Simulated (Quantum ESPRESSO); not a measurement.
## MgS (Niningerite): electronic free energy of the static lattice less the lowest against volume, fitted and tested on a withheld row

System: MgS (Niningerite), 1 Mg and 1 S in the cell, space group Fm-3m. From the study “MgS (Niningerite): phonon deformation potentials, worked out”.

Method: DFT LDA, scalar-relativistic, plane waves, PseudoDojo norm-conserving pseudopotentials (Quantum ESPRESSO 7.5). Settings shared by all rows: cutoff 92 Ry, 8×8×8 k-mesh, fixed occupations, SCF threshold 1.00e-12 Ry.

Each row is one run; the cell is scaled evenly and the fractional positions agree within 0.0002.

The table, with one value held back (times on 4 MPI ranks of Arm Neoverse V2, shared host):

```csv
volume (Å³/atom),electronic free energy of the static lattice less the lowest (meV/atom),time
15.879,17.54,6 s
16.386,?,5.9 s
16.893,0.00,6.1 s
17.4,3.73,6 s
17.906,14.24,6.3 s
```

What electronic free energy of the static lattice less the lowest should the row at volume = 16.386 Å³/atom hold? Fit a suitable law to the other rows.

**Law.** Energy against volume follows the Birch–Murnaghan form, which is a polynomial in the Eulerian strain: second order (which fixes B′ at 4), a parabola in t = (V/16.893)^(−2/3) − 1. In symbols, E = c0 + c1 t + c2 t², with electronic free energy of the static lattice less the lowest in meV/atom.

**Fit.** Least squares on 4 rows gives c0 = -1.3452e-4, c1 = 1.2315 and c2 = 9852.31.

```csv
volume (Å³/atom),t,computed,fit,computed − fit
15.879,0.042131,17.54,17.540,0.000
16.893,0,0.00,0.000,0.000
17.4,-0.019521,3.73,3.730,0.000
17.906,-0.03808,14.24,14.240,0.000
```

The slope vanishes at t = -6.25e-5, so the minimum lies at V = 16.893 × (1 + t)^(−3/2) = 16.89 Å³/atom. There B = V d²E/dV² = (4/9)(1 + t)² (d²E/dt²) / V = 83 GPa.

**Prediction.** At volume = 16.386 Å³/atom, t = 0.020522, so the law predicts 4.175 meV/atom. The computed value is 4.17 meV/atom, within one unit of its last digit of the prediction. The row lies between fitted rows, so this is an interpolation.

[Host names and launcher messages were left out of these logs when they were recorded.]

[Logs are printed without paths, hosts, clocks, repeated set-up lines and the standing remarks that a program may print on its own settings, such as how far it seeks lower states.]

[Hosts, paths, dates, database ids (printed as entryN), source tags and the programs' standing remarks are cut or masked in the printed files.]
